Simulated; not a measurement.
# Preparing MnSO4 (Cmcm) as a host crystal, part 4 of 5

Before any defect goes in: MnSO4 (Cmcm) at rest, and how it screens a charge.

Plane-wave PAW DFT, PBEsol+U; relaxation of the host's cell and atoms (the session's first sound run).

So far. Step 3 (Dielectric tensors of the host): The principal values of the electronic dielectric tensor are 2.91, 2.97 and 2.98. The principal values of the static dielectric tensor are 6.69, 7.64 and 13.11.

### 5. Defect free supercell relaxed from displaced atoms

This step: plane-wave PAW DFT, PBEsol+U; relaxation of the defect-free supercell from random displacements, a test of the host's stability.

Input file pristine.rattled/input.yaml:

```yaml
crystal:
  lattice:
    - [0.0, 8.1165369053, 6.8390389392]
    - [5.2800318478, -1.881e-07, 6.8390391632]
    - [5.2800318478, 8.1165370934, -2.239e-07]
  atoms:
    - { symbol: Mn, position: [0.0, 0.0, 0.0], spin: 5.0 }
    - { symbol: Mn, position: [0.0, 0.0, 0.5], spin: 5.0 }
    - { symbol: Mn, position: [0.5, 0.5, 0.0], spin: 5.0 }
    - { symbol: Mn, position: [0.5, 0.5, 0.5], spin: 5.0 }
    - { symbol: Mn, position: [0.25, 0.25, 0.25], spin: -5.0 }
    - { symbol: Mn, position: [0.25, 0.25, 0.75], spin: -5.0 }
    - { symbol: Mn, position: [0.75, 0.75, 0.25], spin: -5.0 }
    - { symbol: Mn, position: [0.75, 0.75, 0.75], spin: -5.0 }
    - { symbol: S, position: [0.0511387488, 0.6988612496, 0.3011387504] }
    - { symbol: S, position: [0.0511387488, 0.6988612496, 0.8011387504] }
    - { symbol: S, position: [0.5511387488, 0.1988612496, 0.3011387504] }
    - { symbol: S, position: [0.5511387488, 0.1988612496, 0.8011387504] }
    - { symbol: S, position: [0.4488612512, 0.8011387504, 0.1988612496] }
    - { symbol: S, position: [0.4488612512, 0.8011387504, 0.6988612496] }
    - { symbol: S, position: [0.9488612512, 0.3011387504, 0.1988612496] }
    - { symbol: S, position: [0.9488612512, 0.3011387504, 0.6988612496] }
    - { symbol: O, position: [0.0101486297, 0.2398513668, 0.0286231505] }
    - { symbol: O, position: [0.0101486297, 0.2398513668, 0.5286231505] }
    - { symbol: O, position: [0.5101486297, 0.7398513668, 0.0286231505] }
    - { symbol: O, position: [0.5101486297, 0.7398513668, 0.5286231505] }
    - { symbol: O, position: [0.4898513703, 0.2601486332, 0.4713768495] }
    - { symbol: O, position: [0.4898513703, 0.2601486332, 0.9713768495] }
    - { symbol: O, position: [0.9898513703, 0.7601486332, 0.4713768495] }
    - { symbol: O, position: [0.9898513703, 0.7601486332, 0.9713768495] }
    - { symbol: O, position: [0.2213768531, 0.5286231505, 0.2398513668] }
    - { symbol: O, position: [0.2213768531, 0.5286231505, 0.7398513668] }
    - { symbol: O, position: [0.7213768531, 0.0286231505, 0.2398513668] }
    - { symbol: O, position: [0.7213768531, 0.0286231505, 0.7398513668] }
    - { symbol: O, position: [0.2786231469, 0.9713768495, 0.2601486332] }
    - { symbol: O, position: [0.2786231469, 0.9713768495, 0.7601486332] }
    - { symbol: O, position: [0.7786231469, 0.4713768495, 0.2601486332] }
    - { symbol: O, position: [0.7786231469, 0.4713768495, 0.7601486332] }
    - { symbol: O, position: [0.0882007512, 0.3417447592, 0.1582552408] }
    - { symbol: O, position: [0.0882007512, 0.3417447592, 0.6582552408] }
    - { symbol: O, position: [0.5882007512, 0.8417447592, 0.1582552408] }
    - { symbol: O, position: [0.5882007512, 0.8417447592, 0.6582552408] }
    - { symbol: O, position: [0.0917447479, 0.8382007453, 0.1617992547] }
    - { symbol: O, position: [0.0917447479, 0.8382007453, 0.6617992547] }
    - { symbol: O, position: [0.5917447479, 0.3382007453, 0.1617992547] }
    - { symbol: O, position: [0.5917447479, 0.3382007453, 0.6617992547] }
    - { symbol: O, position: [0.4117992488, 0.1582552408, 0.3417447592] }
    - { symbol: O, position: [0.4117992488, 0.1582552408, 0.8417447592] }
    - { symbol: O, position: [0.9117992488, 0.6582552408, 0.3417447592] }
    - { symbol: O, position: [0.9117992488, 0.6582552408, 0.8417447592] }
    - { symbol: O, position: [0.4082552521, 0.6617992547, 0.3382007453] }
    - { symbol: O, position: [0.4082552521, 0.6617992547, 0.8382007453] }
    - { symbol: O, position: [0.9082552521, 0.1617992547, 0.3382007453] }
    - { symbol: O, position: [0.9082552521, 0.1617992547, 0.8382007453] }
magnetization:
  spin_polarized: true
  initial_magnetization: 0
  spin_locking: { lock_magnetization: hard }
basis:
  ecutwfc: 420
  xc_grid: 2
hamiltonian:
  xc: pbesol
  hubbard: { sites: [{ species: Mn, l: d, u_eff: 4.0 }] }
kpoints:
  mp_grid: { grid: [1, 1, 1] }
scf:
  occupations: { method: fermi_dirac, width: 0.01 }
  max_iter: 100
  lower_state_search: "off"
output:
  forces: true
relax:
  f_tol: 0.015
  max_steps: 120
  random_displacement: { amplitude: 0.06, seed: 9384 }
checkpoint:
  write: "../pristine.rattled.run"
  compress: false
  write_wavefunctions: false
  write_every: 100000
```

Launch:

```console
> dft run input.yaml --threads 8 --pin off --max-ram 17899MiB --backend cpu --events-out ev --progress --plain --runs-dir out
```

Numbers of over 12 decimals in the logs are rounded to 6 here.

What it wrote:

```text
[...]
Crystal: 48 atoms, lattice volume = 586.182 Å³
Basis set: ecut = 420 eV, 11425 PW (Γ), exchange–correlation on 144×120×144 points (8 copies of the dense FFT grid, shifted against one another)
Bands: 228, of which v1, the nominal top of the filled ones, is band 180 counted from 1 (179 counted from 0)
Symmetry: 1 space group operations
k-points: 1
[...]
Starting moments: Σ|m| = 40 μB on 8 of 48 sites
[...]
SCF iter   1: F=—  HF=-56030.374993 eV  |F-HF|=—  |Δ(HF+E_count)|=         —  Δρ=2.39e-1 (↑2.39e-1 ↓2.34e-1)  dr2=1.22e3  dr2_m=8.46e1  M=0.000 μB ∫|m|=17.101 μB  β_m=0.30  ethr=3.10e-3  ⟨swp⟩=5.0  Hψ=1770  notcnv=0  defer=46
[...]
spin=Collinear: Kerker preconditioning applied to the charge; magnetization (m = ρ↑ − ρ↓) channel mixes plain (no charge-response kernel on spin).
SCF iter   2: F=—  HF=-55972.400408 eV  |F-HF|=—  |Δ(HF+E_count)|=    5.80e1  Δρ=6.90e-2 (↑6.90e-2 ↓6.80e-2)  dr2=7.68e1  dr2_m=3.67e0  M=0.000 μB ∫|m|=38.929 μB  β_m=0.28  ethr=3.10e-3  ⟨swp⟩=4.5  Hψ=1085  notcnv=0  defer=70
[...]
SCF iter  13: F=-55957.339091 eV  HF=-55957.339090 eV  |F-HF|=8.87e-7  |Δ(HF+E_count)|=   3.73e-6  Δρ=7.01e-6 (↑7.01e-6 ↓6.48e-6)  dr2=8.99e-7  dr2_m=2.39e-8  M=0.000 μB ∫|m|=39.220 μB  ethr=1.56e-9  ⟨swp⟩=4.0  Hψ=1216  notcnv=0
SCF 1 converged in 13 iterations: F = -55957.339091 eV  dr2 = 8.99e-7
[...]
relax step   1: F+E_penalty+E_count = -55957.33909090 eV  Δ(F+E_penalty+E_count) = +0.000e0 eV  max|allowed force component| = 8.702e0 eV/Å  Δτ_max = 0.0000 Å  (13 SCF iters, dr2 threshold 5.63e-6 eV, accepted)
[...]
relax step   2: F+E_penalty+E_count = -55959.10492684 eV  Δ(F+E_penalty+E_count) = -1.766e0 eV  max|allowed force component| = 4.980e0 eV/Å  Δτ_max = 0.0603 Å  (6 SCF iters, dr2 threshold 1.00e-4 eV, accepted)
relax step   3: F+E_penalty+E_count = -55960.23545092 eV  Δ(F+E_penalty+E_count) = -1.131e0 eV  max|allowed force component| = 1.430e-1 eV/Å  Δτ_max = 0.0693 Å  (7 SCF iters, dr2 threshold 1.00e-4 eV, accepted)
relax step   4: F+E_penalty+E_count = -55960.24624320 eV  Δ(F+E_penalty+E_count) = -1.079e-2 eV  max|allowed force component| = 4.757e-3 eV/Å  Δτ_max = 0.0265 Å  (8 SCF iters, dr2 threshold 1.28e-6 eV, accepted)
[...]
SCF iter   2: F=-55960.246243 eV  HF=-55960.246243 eV  |F-HF|=4.12e-8  |Δ(HF+E_count)|=   1.24e-8  Δρ=1.58e-6 (↑1.57e-6 ↓1.58e-6)  dr2=5.45e-8  dr2_m=2.98e-10  M=0.000 μB ∫|m|=39.203 μB  ethr=2.78e-11  ⟨swp⟩=2.0  Hψ=1213  notcnv=0
SCF 5 converged in 2 iterations: F = -55960.246243 eV  dr2 = 5.45e-8
relax step   5: F+E_penalty+E_count = -55960.24624323 eV  Δ(F+E_penalty+E_count) = -2.993e-8 eV  max|allowed force component| = 4.778e-3 eV/Å  Δτ_max = 0.0000 Å  (2 SCF iters, accepted)
SCF converged after 2 iterations
Magnetization: 0.0000 μB (180.0000 up, 180.0000 down)
Absolute magnetization: 39.2105 μB (∫|ρ↑−ρ↓|, with the PAW one-centre terms)
[...]
Per-site moments (μB) at R_I (Å): [(4.206307, 0.871637), (4.206930, 0.871864), (4.206248, 0.871618), [... 45 left out ...]
Free energy (F): -55960.246243 eV
[...]
Internal energy: -55960.246243 eV  (E = F + TS)
E sigma→0 (E₀):  -55960.246243 eV
Fermi energy:    7.563977 (↑ 7.563827, ↓ 7.564122) eV
[...]
--- Forces (eV/Å), atoms counted from 1 ---
  atom   1  Mn    -0.00123785     0.00163831    -0.00101853
  atom   2  Mn    -0.00008052     0.00035661    -0.00001141
  atom   3  Mn     0.00092158    -0.00040834    -0.00073608
  atom   4  Mn    -0.00182816    -0.00056497     0.00107045
  atom   5  Mn     0.00179973     0.00204152    -0.00022492
  atom   6  Mn    -0.00012336    -0.00133654     0.00054419
  atom   7  Mn     0.00063410    -0.00095617     0.00041199
  atom   8  Mn     0.00273606    -0.00053139     0.00020782
  atom   9  S      0.00378590    -0.00207868    -0.00019576
  atom  10  S     -0.00382435     0.00350495    -0.00121146
  atom  11  S      0.00055367     0.00377692    -0.00055258
  atom  12  S      0.00423146    -0.00054143     0.00067347
  atom  13  S      0.00125504     0.00027943    -0.00155308
  atom  14  S      0.00040313    -0.00091068    -0.00220567
  atom  15  S     -0.00171975    -0.00100969     0.00200068
  atom  16  S      0.00153646    -0.00227543    -0.00416967
  atom  17  O      0.00032137     0.00111444    -0.00069115
  atom  18  O      0.00209108     0.00050674     0.00004287
  atom  19  O      0.00118227     0.00045799     0.00102336
  atom  20  O     -0.00004873     0.00283189    -0.00179045
  atom  21  O     -0.00253025    -0.00052051    -0.00097198
  atom  22  O      0.00092514    -0.00477823    -0.00154277
  atom  23  O      0.00024764    -0.00075905    -0.00113329
  atom  24  O     -0.00068556    -0.00210185    -0.00038647
  atom  25  O     -0.00000371     0.00060909     0.00062396
  atom  26  O      0.00106576    -0.00322365     0.00100796
  atom  27  O     -0.00196293    -0.00157509     0.00104122
  atom  28  O      0.00026092    -0.00239061     0.00160937
  atom  29  O      0.00078778     0.00060833     0.00041228
  atom  30  O     -0.00044230     0.00050737    -0.00048784
  atom  31  O     -0.00123480     0.00434042     0.00083859
  atom  32  O     -0.00020529     0.00313859     0.00036260
  atom  33  O      0.00024092     0.00310173    -0.00170303
  atom  34  O     -0.00093848    -0.00094500    -0.00033685
  atom  35  O     -0.00246122    -0.00025614    -0.00124686
  atom  36  O     -0.00136309     0.00015550    -0.00101888
  atom  37  O     -0.00102274     0.00243858     0.00058060
  atom  38  O     -0.00002115    -0.00119292     0.00145649
  atom  39  O      0.00109169    -0.00125722     0.00096297
  atom  40  O     -0.00091999    -0.00014202    -0.00041637
  atom  41  O     -0.00054889     0.00167215     0.00070004
  atom  42  O     -0.00068567    -0.00378449     0.00172199
  atom  43  O     -0.00278994    -0.00019634     0.00169516
  atom  44  O     -0.00113741    -0.00080826     0.00000508
  atom  45  O     -0.00038373    -0.00008568     0.00205838
  atom  46  O      0.00066894    -0.00089249     0.00099833
  atom  47  O      0.00051385     0.00036513    -0.00017588
  atom  48  O      0.00098803     0.00206099     0.00169952
  max |Σ_I F_I| component: 4.27e-5 eV/Å
Occupation matrices written to <dir>
--- Relaxed structure (5 steps of the walk, 5 accepted, 0 SCFs on fresh bases) ---
  F+E_penalty+E_count = -55960.24624323 eV   max|allowed force component| = 4.778e-3 eV/Å
  atoms:
    - { symbol: Mn, position: [0.000512, -0.000806, -3.299017214700048e-5] }
    - { symbol: Mn, position: [0.001327, -0.001410, 0.499509] }
    - { symbol: Mn, position: [0.501362, 0.498579, -0.000519] }
    - { symbol: Mn, position: [0.500568, 0.499081, 0.500139] }
    - { symbol: Mn, position: [0.251263, 0.248659, 0.249150] }
    - { symbol: Mn, position: [0.250913, 0.248790, 0.750101] }
    - { symbol: Mn, position: [0.750813, 0.748885, 0.250001] }
    - { symbol: Mn, position: [0.751442, 0.748436, 0.749326] }
    - { symbol: S, position: [0.052165, 0.697651, 0.300670] }
    - { symbol: S, position: [0.051894, 0.697795, 0.801116] }
    - { symbol: S, position: [0.551772, 0.197935, 0.301036] }
    - { symbol: S, position: [0.552357, 0.197425, 0.800761] }
    - { symbol: S, position: [0.450028, 0.799812, 0.198534] }
    - { symbol: S, position: [0.449788, 0.800041, 0.698816] }
    - { symbol: S, position: [0.949616, 0.300117, 0.198786] }
    - { symbol: S, position: [0.950149, 0.299792, 0.698393] }
    - { symbol: O, position: [0.010854, 0.238820, 0.028655] }
    - { symbol: O, position: [0.011824, 0.238268, 0.528163] }
    - { symbol: O, position: [0.511727, 0.738166, 0.028350] }
    - { symbol: O, position: [0.510973, 0.738877, 0.528651] }
    - { symbol: O, position: [0.490289, 0.259411, 0.471204] }
    - { symbol: O, position: [0.491456, 0.258540, 0.970806] }
    - { symbol: O, position: [0.991310, 0.758708, 0.470719] }
    - { symbol: O, position: [0.990458, 0.759295, 0.971237] }
    - { symbol: O, position: [0.222343, 0.527531, 0.238962] }
    - { symbol: O, position: [0.222014, 0.527597, 0.740022] }
    - { symbol: O, position: [0.721838, 0.027710, 0.239982] }
    - { symbol: O, position: [0.722527, 0.027300, 0.739151] }
    - { symbol: O, position: [0.279866, 0.969948, 0.259501] }
    - { symbol: O, position: [0.279582, 0.970133, 0.760312] }
    - { symbol: O, position: [0.779374, 0.470169, 0.260235] }
    - { symbol: O, position: [0.780005, 0.469960, 0.759396] }
    - { symbol: O, position: [0.088930, 0.341043, 0.157833] }
    - { symbol: O, position: [0.089214, 0.340611, 0.658100] }
    - { symbol: O, position: [0.589070, 0.840800, 0.158096] }
    - { symbol: O, position: [0.589098, 0.840825, 0.658036] }
    - { symbol: O, position: [0.092548, 0.837165, 0.161515] }
    - { symbol: O, position: [0.092800, 0.836950, 0.661652] }
    - { symbol: O, position: [0.592824, 0.337074, 0.161574] }
    - { symbol: O, position: [0.592796, 0.336895, 0.661559] }
    - { symbol: O, position: [0.412467, 0.157326, 0.341600] }
    - { symbol: O, position: [0.412794, 0.156779, 0.841930] }
    - { symbol: O, position: [0.912566, 0.657042, 0.341873] }
    - { symbol: O, position: [0.912618, 0.657028, 0.841807] }
    - { symbol: O, position: [0.409061, 0.660685, 0.338039] }
    - { symbol: O, position: [0.409250, 0.660562, 0.837986] }
    - { symbol: O, position: [0.909159, 0.160691, 0.338024] }
    - { symbol: O, position: [0.909100, 0.160606, 0.837809] }
```

The job ended after 17 s (8 threads of Arm Neoverse V2, shared host; peak memory 1.2 GiB).

Relaxation path:

```csv
step,energy less that of the first step (eV),largest force component (eV/Å)
1,0.0000,8.7019
2,-1.7658,4.9798
3,-2.8964,0.1430
4,-2.9072,0.0048
5,-2.9072,0.0048
```

Site moment by element, in μB:

```csv
element,atoms,mean,spread (r.m.s.),least,largest
Mn,8,0.00,4.21,-4.21,4.21
S,8,0.00,0.00,0.00,0.00
O,32,0.00,0.00,-0.01,0.01
```

The atoms farthest from the mean of their element:

```csv
atom,"x, y, z (Å)",site moment (μB)
Mn6,"5.27, 8.12, 3.42",-4.21
Mn2,"2.63, 4.07, 0.00",4.21
Mn4,"5.28, 8.12, 6.84",4.21
Mn5,"2.63, 4.06, 3.42",-4.21
Mn8,"7.91, 12.18, 10.26",-4.21
Mn7,"5.27, 8.12, 10.26",-4.21
Mn1,"0.00, 0.00, 0.00",4.21
Mn3,"2.63, 4.07, 6.84",4.21
```

The relaxation ends 61 meV an atom lower than the displaced start, with a largest force component of 0.0048 eV/Å.

### 6. Host on a dense mesh

This step: plane-wave PAW DFT, PBEsol+U; single point of the defect-free host, a test of the k-point sampling.

System of this step: MnSO4 (Cmcm). Symmetry: Cmcm, No. 63, orthorhombic system. The conventional cell has a = 5.280 Å, b = 8.117 Å, c = 6.839 Å, α = 90.00°, β = 90.00°, γ = 90.00°. Nearest to Mn lie 6 O at 2.11 to 2.24 Å. Nearest to S lie 4 O at 1.47 to 1.51 Å. Nearest to O lie 1 S at 1.51 Å and 2 Mn at 2.24 Å. Nearest to O lie 1 S at 1.47 Å and 1 Mn at 2.11 Å. Farther neighbours and most contacts between anions are not listed.

Input file dense/input.yaml:

```yaml
crystal:
  lattice:
    - [2.6400159239, -4.0582685467, 1.12e-07]
    - [2.6400159239, 4.0582685467, -1.12e-07]
    - [0.0, -1.881e-07, 6.8390391632]
  atoms:
    - { symbol: Mn, position: [0.0, 0.0, 0.0], spin: 5.0 }
    - { symbol: Mn, position: [0.0, 0.0, 0.5], spin: -5.0 }
    - { symbol: S, position: [0.6477225008, 0.3522774992, 0.7499999985] }
    - { symbol: S, position: [0.3522774992, 0.6477225008, 0.2500000015] }
    - { symbol: O, position: [0.2297027371, 0.3072462974, 0.2499999965] }
    - { symbol: O, position: [0.7702972629, 0.6927537026, 0.7500000035] }
    - { symbol: O, position: [0.3072462974, 0.2297027371, 0.7500000035] }
    - { symbol: O, position: [0.6927537026, 0.7702972629, 0.2499999965] }
    - { symbol: O, position: [0.253544008, 0.746455992, 0.4299455104] }
    - { symbol: O, position: [0.7464559975, 0.2535440025, 0.9299454932] }
    - { symbol: O, position: [0.746455992, 0.253544008, 0.5700544896] }
    - { symbol: O, position: [0.2535440025, 0.7464559975, 0.0700545068] }
magnetization:
  spin_polarized: true
  initial_magnetization: 0
  spin_locking: { lock_magnetization: hard }
basis:
  ecutwfc: 420
  xc_grid: 2
hamiltonian:
  xc: pbesol
  hubbard: { sites: [{ species: Mn, l: d, u_eff: 4.0 }] }
kpoints:
  mp_grid: { grid: [6, 6, 4] }
scf:
  occupations: { method: fermi_dirac, width: 0.01 }
  max_iter: 100
  lower_state_search: "off"
checkpoint:
  write: "../dense.run"
  compress: false
  write_wavefunctions: false
  write_every: 100000
```

What it wrote:

```text
[...]
Crystal: 12 atoms, lattice volume = 146.545 Å³
Basis set: ecut = 420 eV, 2835 PW (Γ), exchange–correlation on 72×72×96 points (8 copies of the dense FFT grid, shifted against one another)
Bands: 57, of which v1, the nominal top of the filled ones, is band 45 counted from 1 (44 counted from 0)
Symmetry: 4 space group operations
[...]
k-points: 47 of 144
[...]
Starting moments: Σ|m| = 10 μB on 2 of 12 sites
[...]
SCF iter   1: F=—  HF=-14007.638578 eV  |F-HF|=—  |Δ(HF+E_count)|=         —  Δρ=2.23e-1 (↑2.23e-1 ↓2.23e-1)  dr2=2.70e2  dr2_m=1.83e1  M=-0.000 μB ∫|m|=4.355 μB  β_m=0.30  ethr=3.10e-3  ⟨swp⟩=6.9  Hψ=22760  notcnv=0  defer=31
[...]
SCF iter  13: F=-13990.135018 eV  HF=-13990.135018 eV  |F-HF|=3.25e-9  |Δ(HF+E_count)|=   7.85e-8  Δρ=1.69e-6 (↑1.65e-6 ↓1.69e-6)  dr2=1.39e-8  dr2_m=2.40e-10  M=0.000 μB ∫|m|=9.803 μB  ethr=6.18e-11  ⟨swp⟩=1.0  Hψ=14572  notcnv=0
SCF 1 converged in 13 iterations: F = -13990.135018 eV  dr2 = 1.39e-8
[...]
SCF converged after 13 iterations
[...]
an eigenvalue changed by more than its tolerance at an iteration that met the thresholds in force, so the SCF went on 1 time: the last check found none over its tolerance
Magnetization: 0.0000 μB (45.0000 up, 45.0000 down)
Absolute magnetization: 9.8050 μB (∫|ρ↑−ρ↓|, with the PAW one-centre terms)
[...]
Per-site moments (μB) at R_I (Å): [(4.206912, 0.871585), (-4.206911, 0.871585), (6.7446026426886516e-9, 0.605787), [... 9 left out ...]
Free energy (F): -13990.135018 eV
[...]
Internal energy: -13990.135018 eV  (E = F + TS)
E sigma→0 (E₀):  -13990.135018 eV
Fermi energy:    7.558196 (↑ 7.558196, ↓ 7.558196) eV
[...]
Occupation matrices written to <dir>
```

It took 11 s on 8 threads; peak memory 1.3 GiB; 74 s of CPU time.

This step gave:

```
integral of the absolute spin density : 9.805 μB
spin contamination                    : 5.002
```

(Continued in part 5 of 5.)

[Logs are printed without paths, hosts, clocks, repeated set-up lines and the standing remarks that a program may print on its own settings, such as how far it seeks lower states.]

[Hosts, paths, dates, database ids (printed as entryN), source tags and the programs' standing remarks are cut or masked in the printed files.]

[Runs of the host that timed out are not shown.]

[For some hosts the program warned that the k-mesh of the response run may be too coarse for force constants and the static dielectric constant; such warnings are not always shown.]
